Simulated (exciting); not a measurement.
Consider CaCl2 (Hydrophilite), space group Pnnm.

```cif
data_structure
_symmetry_space_group_name_H-M 'P 1'
_symmetry_Int_Tables_number 1
_cell_length_a 6.2400
_cell_length_b 6.4300
_cell_length_c 4.2000
_cell_angle_alpha 90.000
_cell_angle_beta 90.000
_cell_angle_gamma 90.000
_cell_volume 168.52
loop_
_atom_site_label
_atom_site_type_symbol
_atom_site_fract_x
_atom_site_fract_y
_atom_site_fract_z
_atom_site_occupancy
Ca1 Ca 0.50000 0.50000 0.50000 1
Ca2 Ca 0.00000 0.00000 0.00000 1
Cl3 Cl 0.22500 0.82500 0.50000 1
Cl4 Cl 0.77500 0.17500 0.50000 1
Cl5 Cl 0.72500 0.67500 0.00000 1
Cl6 Cl 0.27500 0.32500 0.00000 1
```

Absorber: atom 1, with 2 Cl at 2.70 Å and 4 Cl at 2.77 Å (distorted octahedral, site symmetry 2/m). Method: exciting, all-electron LAPW+lo, LDA, exchange and screened direct term (singlet BSE), 2×2×4 shifted k points, 65 conduction bands, |G+q| up to 3 bohr⁻¹, full RPA screening with nempty = 105, Lorentzian half width 0.45 eV.

The database entry behind the starting cell differs from later determinations by our own check (axes up to 0.7 % off later determinations), so it need not match the best structure at ambient conditions.

Question: What does the Ca K spectrum look like, and is there a bound core exciton?

Bound core exciton? Undecided on this mesh: the first bright state (over 5 % of the brightest) lies at -0.49 eV from the Kohn–Sham onset and at -0.74 eV from the lowest bare transition of its own mesh; weaker or dark states reach down to -7.47 eV. Maxima (height): 0.6 eV (0.76), 1.8 eV (0.69), 3.6 eV (1.00), 8.0 eV (0.42), 10.6 eV (0.33), 11.5 eV (0.34) and 16.5 eV (0.33); 1 lower ones aren't listed.

Energy from the Kohn–Sham onset, core level to the lowest empty state found on the meshes used; Im ε in relative units:

```
E (eV)  Im ε
  -4.0  0.02
  -3.5  0.03
  -3.0  0.03
  -2.5  0.04
  -2.0  0.06
  -1.5  0.09
  -1.0  0.16
  -0.5  0.33
   0.0  0.61
   0.5  0.76
   1.0  0.69
   1.5  0.68
   2.0  0.68
   2.5  0.61
   3.0  0.73
   3.5  0.98
   4.0  0.88
   4.5  0.62
   5.0  0.53
   5.5  0.44
   6.0  0.40
   6.5  0.39
   7.0  0.40
   7.5  0.40
   8.0  0.42
   8.5  0.35
   9.0  0.29
   9.5  0.27
  10.0  0.26
  10.5  0.33
  11.0  0.32
  11.5  0.34
  12.0  0.30
  12.5  0.28
  13.0  0.30
  13.5  0.29
  14.0  0.28
  14.5  0.27
  15.0  0.26
  15.5  0.25
  16.0  0.28
  16.5  0.33
  17.0  0.28
  17.5  0.24
  18.0  0.21
```

Binding energies aren't converged on 16 k points, and fine structure above the first lines is partly noise of the mesh. Exchange and the short-range direct term aren't converged in the kernel cutoff. The zero comes from the unshifted 3×2×4 ground-state mesh; it is exact only where the band minimum lies on that mesh. Quadrupole transitions, which feed the pre-edge, are left out. The structure is a published determination, not relaxed.

Measured cost of this study's runs, whether or not they are used above (exciting, LDA, LAPW, CaCl2, 6 atoms), all on 2 MPI ranks of Arm Neoverse N1, shared host:

| run | k-mesh | empty bands | runs | wall time |
| --- | --- | --- | --- | --- |
| SCF | 3×2×4 | – | 2 | 99 s to 1.7 min each |
| core-level BSE | 2×2×4 | 65 | 1 | 50 min |

Each time is that of one step. Some steps read the files of earlier runs, which need not all be listed here.

[Banner, clock and machine lines of the logs are left out without a mark of their own.]

[Logs are printed without paths, hosts, clocks, repeated set-up lines and the standing remarks that a program may print on its own settings, such as how far it seeks lower states.]

[Hosts, paths, dates, database ids (printed as entryN), source tags and the programs' standing remarks are cut or masked in the printed files.]
